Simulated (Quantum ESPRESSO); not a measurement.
# ZrO2 (Cubic zirconia): modes at Γ and the response to a field, part 2 of 2

Which modes does ZrO2 (Cubic zirconia) have at the zone centre?

Quantum ESPRESSO 7.5; DFT LDA, scalar-relativistic, plane waves, PseudoDojo norm-conserving pseudopotentials.

So far. Step 2 (A probe with smearing): A gap of 3.3 eV opens on this mesh, so the crystal is taken as an insulator; the start stands at -7.0 GPa. Step 4 (Self-consistent run for the response): The cell stands at 0.0030 GPa, close enough for phonons. The relaxed cell has a = 5.024 Å (conventional setting).

The database entry behind the starting cell differs from later determinations by our own check (about 0.5 % short), so it need not match the best structure at ambient conditions.

### Step 5. Zone-centre response

At q = 0 one unit cell holds all displacements; symmetry groups them into irreducible representations that are solved one by one. The response to a field gives ε∞ and the Born charges, which polar modes need.

ph.in reads:

```
phonons
&INPUTPH
  prefix = 'x'
  outdir = './tmp'
  fildyn = 'g.dyn'
  tr2_ph = 1.0d-18
  epsil  = .true.
/
0.000000000000 0.000000000000 0.000000000000
```

The run is started by

```
$ OMP_NUM_THREADS=1 mpirun -n 4 ph.x -nk 4 -in ph.in > ph.out
```

Log:

```text
[banners, grids, parts of the stress and lines that vanish by symmetry left out]
[banner, memory and clock lines left out]
Program PHONON v.7.5

     ./tmp/x.save/

     IMPORTANT: XC functional enforced from input :
     Exchange-correlation= PW
                           (   1   4   0   0   0   0   0)
     Any further DFT definition will be discarded
     Please, verify this is what you really want

     G-vector sticks info

     Reading collected, re-writing distributed wavefunctions in ./tmp/

     Number and degeneracy of irreps per q-point
       N         xq(1)         xq(2)         xq(3)   N irreps
       1   0.000000000   0.000000000   0.000000000       3
        3   3   3

     Calculation of q =    0.0000000   0.0000000   0.0000000

     phonons

     bravais-lattice index     =            0
     lattice parameter (alat)  =       6.7137  a.u.
     unit-cell volume          =     213.9763 (a.u.)^3
     number of atoms/cell      =            3
     number of atomic types    =            2
     kinetic-energy cut-off    =      92.0000  Ry
     charge density cut-off    =     368.0000  Ry
     convergence threshold     =      1.0E-18
     beta                      =       0.7000
     number of iterations used =            4
     Exchange-correlation= PW
                           (   1   4   0   0   0   0   0)

     celldm(1)=    6.71367  celldm(2)=    0.00000  celldm(3)=    0.00000
     celldm(4)=    0.00000  celldm(5)=    0.00000  celldm(6)=    0.00000

     crystal axes: (cart. coord. in units of alat)
               a(1) = ( -0.7071  0.0000  0.7071 )
               a(2) = (  0.0000  0.7071  0.7071 )
               a(3) = ( -0.7071  0.7071  0.0000 )

     reciprocal axes: (cart. coord. in units 2 pi/alat)
               b(1) = ( -0.7071 -0.7071  0.7071 )
               b(2) = (  0.7071  0.7071  0.7071 )
               b(3) = ( -0.7071  0.7071 -0.7071 )

     Atoms inside the unit cell:

     Cartesian axes

     site n.  atom      mass           positions (alat units)
        1  Zr     91.2240   tau(    1) = (    0.00000    0.00000    0.00000  )
        2  O      15.9990   tau(    2) = (   -1.06066    1.06066    1.06066  )
        3  O      15.9990   tau(    3) = (   -0.35355    0.35355    0.35355  )

     Computing dynamical matrix for
                    q = (   0.0000000   0.0000000   0.0000000 )

     49 Sym.Ops. (with q -> -q+G )

     G cutoff =  420.1541  (  25605 G-vectors)     FFT grid: ( 45, 45, 45)
     number of k points=    29
                       cart. coord. in units 2pi/alat
        k(    1) = (   0.0000000   0.0000000   0.0000000), wk =   0.0039062
        k(    2) = (  -0.0883883   0.0883883  -0.0883883), wk =   0.0312500
        k(    3) = (  -0.1767767   0.1767767  -0.1767767), wk =   0.0312500
        [... further k-points left out ...]

     PseudoPot. # 1 for Zr read from file:
     ./pseudo/Zr.upf
     Pseudo is Norm-conserving + core correction, Zval = 12.0
     Using radial grid of 1584 points,  6 beta functions with:
                l(1) =   0
                l(2) =   0
                l(3) =   1
                l(4) =   1
                l(5) =   2
                l(6) =   2

     PseudoPot. # 2 for O  read from file:
     ./pseudo/O.upf
     Pseudo is Norm-conserving + core correction, Zval =  6.0
     Using radial grid of  926 points,  5 beta functions with:
                l(1) =   0
                l(2) =   0
                l(3) =   1
                l(4) =   1
                l(5) =   2

     Mode symmetry, O_h (m-3m)  point group:

     Electric field:
     Dielectric constant
     Born effective charges as d Force / d E

     Atomic displacements:
     There are    3 irreducible representations

     Representation     1      3 modes -  To be done

     Representation     2      3 modes -  To be done

     Representation     3      3 modes -  To be done

     Alpha used in Ewald sum =   2.8000

     Electric Fields Calculation

      iter #   1   av.it.:   7.6
      thresh= 1.000E-02 alpha_mix =  0.700 |ddv_scf|^2 =  2.471E-08

      iter #   2   av.it.:  14.1
      thresh= 1.572E-05 alpha_mix =  0.700 |ddv_scf|^2 =  1.171E-09

      iter #   3   av.it.:  14.1
      thresh= 3.422E-06 alpha_mix =  0.700 |ddv_scf|^2 =  5.134E-11

      iter #   4   av.it.:  14.2
      thresh= 7.165E-07 alpha_mix =  0.700 |ddv_scf|^2 =  9.748E-13

      iter #   5   av.it.:  14.1
      thresh= 9.873E-08 alpha_mix =  0.700 |ddv_scf|^2 =  2.895E-14

      iter #   6   av.it.:  13.8
      thresh= 1.702E-08 alpha_mix =  0.700 |ddv_scf|^2 =  4.124E-17

      iter #   7   av.it.:  14.2
      thresh= 6.422E-10 alpha_mix =  0.700 |ddv_scf|^2 =  2.087E-18

      iter #   8   av.it.:  14.7
      thresh= 1.445E-10 alpha_mix =  0.700 |ddv_scf|^2 =  7.775E-21

     End of electric fields calculation

          Dielectric constant in cartesian axis

          (       5.770393066       0.000000000       0.000000000 )
          (       0.000000000       5.770393066      -0.000000000 )
          (       0.000000000      -0.000000000       5.770393066 )

          Effective charges (d Force / dE) in cartesian axis without acoustic sum rule applied (asr)

           atom    1  Zr    Mean Z*:        5.74221
      Ex  (        5.74221       -0.00000       -0.00000 )
      Ey  (       -0.00000        5.74221        0.00000 )
      Ez  (       -0.00000       -0.00000        5.74221 )
           atom    2  O     Mean Z*:       -2.87095
      Ex  (       -2.87095        0.00000       -0.00000 )
      Ey  (        0.00000       -2.87095       -0.00000 )
      Ez  (        0.00000       -0.00000       -2.87095 )
           atom    3  O     Mean Z*:       -2.87095
      Ex  (       -2.87095        0.00000        0.00000 )
      Ey  (        0.00000       -2.87095        0.00000 )
      Ez  (        0.00000        0.00000       -2.87095 )

          Effective charges Sum: Mean:        0.00031
              0.00031        0.00000        0.00000
              0.00000        0.00031        0.00000
              0.00000        0.00000        0.00031

          Effective charges (d Force / dE) in cartesian axis with asr applied:
           atom    1  Zr    Mean Z*:        5.74211
      E*x (        5.74211       -0.00000       -0.00000 )
      E*y (       -0.00000        5.74211        0.00000 )
      E*z (       -0.00000       -0.00000        5.74211 )
           atom    2  O     Mean Z*:       -2.87105
      E*x (       -2.87105        0.00000       -0.00000 )
      E*y (       -0.00000       -2.87105       -0.00000 )
      E*z (       -0.00000       -0.00000       -2.87105 )
           atom    3  O     Mean Z*:       -2.87105
      E*x (       -2.87105        0.00000        0.00000 )
      E*y (        0.00000       -2.87105        0.00000 )
      E*z (        0.00000        0.00000       -2.87105 )

     Representation #   1 modes #   1   2   3

     Self-consistent Calculation

      iter #   1   av.it.:   8.2
      thresh= 1.000E-02 alpha_mix =  0.700 |ddv_scf|^2 =  7.664E-07

      iter #   2   av.it.:  14.3
      thresh= 8.754E-05 alpha_mix =  0.700 |ddv_scf|^2 =  2.536E-08

      iter #   3   av.it.:  14.1
      thresh= 1.593E-05 alpha_mix =  0.700 |ddv_scf|^2 =  4.217E-11

      iter #   4   av.it.:  14.3
      thresh= 6.494E-07 alpha_mix =  0.700 |ddv_scf|^2 =  4.131E-13

      iter #   5   av.it.:  14.0
      thresh= 6.427E-08 alpha_mix =  0.700 |ddv_scf|^2 =  3.371E-15

      iter #   6   av.it.:  14.4
      thresh= 5.806E-09 alpha_mix =  0.700 |ddv_scf|^2 =  1.400E-17

[...]
End of self-consistent calculation

     Convergence has been achieved

     Representation #   2 modes #   4   5   6

     Self-consistent Calculation

[...]
End of self-consistent calculation

     Convergence has been achieved

     Representation #   3 modes #   7   8   9

     Self-consistent Calculation

[...]
iter #   2   av.it.:  14.4
      thresh= 9.012E-05 alpha_mix =  0.700 |ddv_scf|^2 =  6.455E-08

      iter #   3   av.it.:  14.2
      thresh= 2.541E-05 alpha_mix =  0.700 |ddv_scf|^2 =  4.537E-10

      iter #   4   av.it.:  13.9
      thresh= 2.130E-06 alpha_mix =  0.700 |ddv_scf|^2 =  1.912E-12

      iter #   5   av.it.:  14.2
      thresh= 1.383E-07 alpha_mix =  0.700 |ddv_scf|^2 =  1.091E-14

      iter #   6   av.it.:  14.5
      thresh= 1.045E-08 alpha_mix =  0.700 |ddv_scf|^2 =  1.227E-16

      iter #   7   av.it.:  14.4
      thresh= 1.108E-09 alpha_mix =  0.700 |ddv_scf|^2 =  2.805E-18

      iter #   8   av.it.:  14.6
      thresh= 1.675E-10 alpha_mix =  0.700 |ddv_scf|^2 =  3.357E-20

     End of self-consistent calculation

     Convergence has been achieved

     Number of q in the star =    1
     List of q in the star:
          1   0.000000000   0.000000000   0.000000000

          Dielectric constant in cartesian axis

          (       5.770393066       0.000000000       0.000000000 )
          (       0.000000000       5.770393066      -0.000000000 )
          (       0.000000000      -0.000000000       5.770393066 )

          Effective charges (d Force / dE) in cartesian axis without acoustic sum rule applied (asr)

           atom    1  Zr    Mean Z*:        5.74221
      Ex  (        5.74221       -0.00000       -0.00000 )
      Ey  (       -0.00000        5.74221        0.00000 )
      Ez  (       -0.00000       -0.00000        5.74221 )
           atom    2  O     Mean Z*:       -2.87095
      Ex  (       -2.87095        0.00000       -0.00000 )
      Ey  (        0.00000       -2.87095       -0.00000 )
      Ez  (        0.00000       -0.00000       -2.87095 )
           atom    3  O     Mean Z*:       -2.87095
      Ex  (       -2.87095        0.00000        0.00000 )
      Ey  (        0.00000       -2.87095        0.00000 )
      Ez  (        0.00000        0.00000       -2.87095 )

          Effective charges Sum: Mean:        0.00031
              0.00031        0.00000        0.00000
              0.00000        0.00031        0.00000
              0.00000        0.00000        0.00031

          Effective charges (d Force / dE) in cartesian axis with asr applied:
           atom    1  Zr    Mean Z*:        5.74211
      E*x (        5.74211       -0.00000       -0.00000 )
      E*y (       -0.00000        5.74211        0.00000 )
      E*z (       -0.00000       -0.00000        5.74211 )
           atom    2  O     Mean Z*:       -2.87105
      E*x (       -2.87105        0.00000       -0.00000 )
      E*y (       -0.00000       -2.87105       -0.00000 )
      E*z (       -0.00000       -0.00000       -2.87105 )
           atom    3  O     Mean Z*:       -2.87105
      E*x (       -2.87105        0.00000        0.00000 )
      E*y (        0.00000       -2.87105        0.00000 )
      E*z (        0.00000        0.00000       -2.87105 )

     Diagonalizing the dynamical matrix

     q = (    0.000000000   0.000000000   0.000000000 )

 **************************************************************************
     freq (    1) =       0.034659 [THz] =       1.156115 [cm-1]
     freq (    2) =       0.034659 [THz] =       1.156115 [cm-1]
     freq (    3) =       0.034659 [THz] =       1.156115 [cm-1]
     freq (    4) =       7.944276 [THz] =     264.992508 [cm-1]
     freq (    5) =       7.944276 [THz] =     264.992508 [cm-1]
     freq (    6) =       7.944276 [THz] =     264.992508 [cm-1]
     freq (    7) =      17.471812 [THz] =     582.796900 [cm-1]
     freq (    8) =      17.471812 [THz] =     582.796900 [cm-1]
     freq (    9) =      17.471812 [THz] =     582.796900 [cm-1]
 **************************************************************************

     Mode symmetry, O_h (m-3m)  point group:

     freq (   1-   3) =          1.2  [cm-1]   --> T_1u G_15  G_4- I
     freq (   4-   6) =        265.0  [cm-1]   --> T_1u G_15  G_4- I
     freq (   7-   9) =        582.8  [cm-1]   --> T_2g G_25' G_5+ R
```

The job ended after 9 min (4 MPI ranks of Arm Neoverse N1, shared host; 36 min of CPU time).

Read from the output:

| Item | Value |
| --- | --- |
| miss of the charge sum rule | 3.10e-4 e |
| largest acoustic frequency at the zone centre before the sum rule | 1.16 cm⁻¹ |
| highest optical zone-centre mode (no LO-TO term) | 582.8 cm⁻¹ |
| lowest optical zone-centre mode | 265.0 cm⁻¹ |
| mean high-frequency dielectric constant | 5.770 |
| largest Born charge in size (third of the trace) | 5.742 e |

Born charge (rows field, columns displacement), before the sum rule (e), principal values of the symmetric part by kind of site:

| atom | atoms with these values | low | middle | high | mean |
| --- | --- | --- | --- | --- | --- |
| Zr1 | 1 | 5.74 | 5.74 | 5.74 | 5.74 |
| O2 | 2 | -2.87 | -2.87 | -2.87 | -2.87 |

In full for Zr1:

```
5.74 0.00 0.00
0.00 5.74 0.00
0.00 0.00 5.74
```

High-frequency dielectric tensor:

```
5.77 0.00 0.00
0.00 5.77 0.00
0.00 0.00 5.77
```

The acoustic modes at Γ come out as far as 1.2 cm⁻¹ from zero, where they should vanish, a small numerical error; the Born charges miss their sum rule by 3.1e-4 e, which is good.

### Step 6. Modes with the sum rule

A rigid shift of the crystal must cost nothing, but grids and finite bases break this; the acoustic sum rule is imposed before the matrix is diagonalised again. With Born charges the intensities follow, and the static dielectric tensor.

dynmat.in reads:

```
&INPUT
  fildyn = 'g.dyn'
  asr    = 'simple'
  fileig = 'dynmat.eig'
  lperm  = .true.
/
```

The run is started by

```
$ dynmat.x -in dynmat.in > dynmat.out
```

Log:

```text
[banner, memory and clock lines left out]
Program DYNMAT v.7.5

     Reading Dynamical Matrix from file g.dyn
     ...Force constants read
     ...epsilon and Z* read
     A direction for q was not specified:TO-LO splitting will be absent

     Polarizability (A^3 units)
     multiply by 0.386081 for Clausius-Mossotti correction
        12.036867    0.000000    0.000000
         0.000000   12.036867   -0.000000
         0.000000   -0.000000   12.036867

     IR activities are in (D/A)^2/amu units

# mode   [cm-1]    [THz]      IR
    1     -0.00   -0.0000    0.0000
    2      0.00    0.0000    0.0000
    3      0.00    0.0000    0.0000
    4    264.98    7.9440   32.1120
    5    264.98    7.9440   32.1120
    6    264.98    7.9440   32.1120
    7    582.79   17.4716    0.0000
    8    582.79   17.4716    0.0000
    9    582.79   17.4716    0.0000

Electronic dielectric permittivity tensor (relative, adimensional)
         5.770393    0.000000    0.000000
         0.000000    5.770393   -0.000000
         0.000000   -0.000000    5.770393

 ... with zone-center polar mode contributions
        36.532702    0.000000   -0.000000
         0.000000   36.532702   -0.000000
        -0.000000   -0.000000   36.532702

[end of the log left out, with the tail of the file of modes that dynmat.x writes under the same name]
```

Run time: 0.48 s. Hardware: 1 thread.

This step gave:

```
mean static dielectric constant : 36.53
```

Unit eigenvectors of the mass-weighted matrix after the sum rule; no LO-TO term. Modes at Γ, with each element's share of the kinetic energy:

| mode | frequency (cm⁻¹) | symmetry | Zr % | O % |
| --- | --- | --- | --- | --- |
| 1 | 0.0 | acoustic | 74 | 26 |
| 2 | 0.0 | acoustic | 74 | 26 |
| 3 | 0.0 | acoustic | 74 | 26 |
| 4 | 265.0 | T1u | 26 | 74 |
| 5 | 265.0 | T1u | 26 | 74 |
| 6 | 265.0 | T1u | 26 | 74 |
| 7 | 582.8 | T2g | 0 | 100 |
| 8 | 582.8 | T2g | 0 | 100 |
| 9 | 582.8 | T2g | 0 | 100 |

Displacements in mode 5 (265.0 cm⁻¹), the largest set to 1:
```
Zr1 -0.35  0.05  0.02
O2   1.00 -0.15 -0.06
O3   1.00 -0.15 -0.06
```

Displacements in mode 9 (582.8 cm⁻¹), the largest set to 1:
```
Zr1  0.00  0.00  0.00
O2  -0.01 -0.43  1.00
O3   0.01  0.43 -1.00
```

Degenerate modes summed, no LO-TO term. Lines of the infrared spectrum (strongest = 100):

| position (cm⁻¹) | lines merged | label | IR intensity, relative |
| --- | --- | --- | --- |
| 265 | 3 | T1u | 100 |
| 583 | 3 | T2g | 0.0 |

Static dielectric tensor (ions relaxed, fixed cell):

```
36.53  0.00  0.00
 0.00 36.53  0.00
 0.00  0.00 36.53
```

The rule moves no optical mode by more than 0.1 cm⁻¹.

### Step 7. Modes along a direction of q (1 0 0)

A longitudinal polar mode sets up a macroscopic field that stiffens it; the term hangs on the direction from which q goes to zero.

dynmat.in reads:

```
&INPUT
  fildyn = 'g.dyn'
  asr    = 'simple'
  fileig = 'dynmat.eig'
  q(1)   = 1.0
  q(2)   = 0.0
  q(3)   = 0.0
/
```

The run is started by

```
$ dynmat.x -in dynmat.in > dynmat.out
```

Log:

```text
[banner, memory and clock lines left out]
Program DYNMAT v.7.5

     Reading Dynamical Matrix from file g.dyn
     ...Force constants read
     ...epsilon and Z* read

     Polarizability (A^3 units)
     multiply by 0.386081 for Clausius-Mossotti correction
        12.036867    0.000000    0.000000
         0.000000   12.036867   -0.000000
         0.000000   -0.000000   12.036867

     IR activities are in (D/A)^2/amu units

# mode   [cm-1]    [THz]      IR
    1      0.00    0.0000    0.0000
    2      0.00    0.0000    0.0000
    3      0.00    0.0000    0.0000
    4    264.98    7.9440   32.1120
    5    264.98    7.9440   32.1120
    6    582.79   17.4716    0.0000
    7    582.79   17.4716    0.0000
    8    582.79   17.4716    0.0000
    9    666.74   19.9883   32.1120

[end of the log left out, with the tail of the file of modes that dynmat.x writes under the same name]
```

It took 0.48 s on 1 thread.

Read from the output:

```
highest mode moved by the LO-TO term : 666.7 cm⁻¹
```

Zone-centre frequencies as printed; negative means imaginary. Modes:

| mode | frequency (cm⁻¹) |
| --- | --- |
| 1 | 0 |
| 2 | 0 |
| 3 | 0 |
| 4 | 265 |
| 5 | 265 |
| 6 | 582.8 |
| 7 | 582.8 |
| 8 | 582.8 |
| 9 | 666.7 |

The field moves one mode, from 265 to 667 cm⁻¹; the others stay.

### Step 8. What came out

* space group after relaxation: Fm-3m
* volume per atom: 10.6 Å³
* gap on the k-mesh: 3.36 eV
* highest optical zone-centre mode (no LO-TO term): 582.8 cm⁻¹
* lowest optical zone-centre mode: 265.0 cm⁻¹
* highest mode moved by the LO-TO term: 666.7 cm⁻¹
* mean high-frequency dielectric constant: 5.77
* largest Born charge in size (third of the trace): 5.74 e
* mean static dielectric constant: 36.5
* imaginary optical modes at the zone centre (no q mesh in this session): none

In words: At the LDA level the optical modes of ZrO2 (Cubic zirconia) at the zone centre (no LO-TO term) run from 265 to 583 cm⁻¹. Along the directions run, the highest mode that the macroscopic field moves lies at 667 cm⁻¹. Lattice motion raises the mean dielectric constant from 5.770 to 36.53. The Born charge of Zr is 5.742 e against a formal charge of +4: displacements drive charge along the bonds, a mark of mixed ionic and covalent bonding and of large LO-TO splittings. Of the 6 optical modes, 3 are infrared active alone and 3 are Raman active alone; inversion symmetry keeps the two sets apart. These are harmonic frequencies at zero temperature: anharmonic shifts and linewidths and thermal expansion are left out.

[Host names and launcher messages were left out of these logs when they were recorded.]

[Logs are printed without paths, hosts, clocks, repeated set-up lines and the standing remarks that a program may print on its own settings, such as how far it seeks lower states.]

[Hosts, paths, dates, database ids (printed as entryN), source tags and the programs' standing remarks are cut or masked in the printed files.]
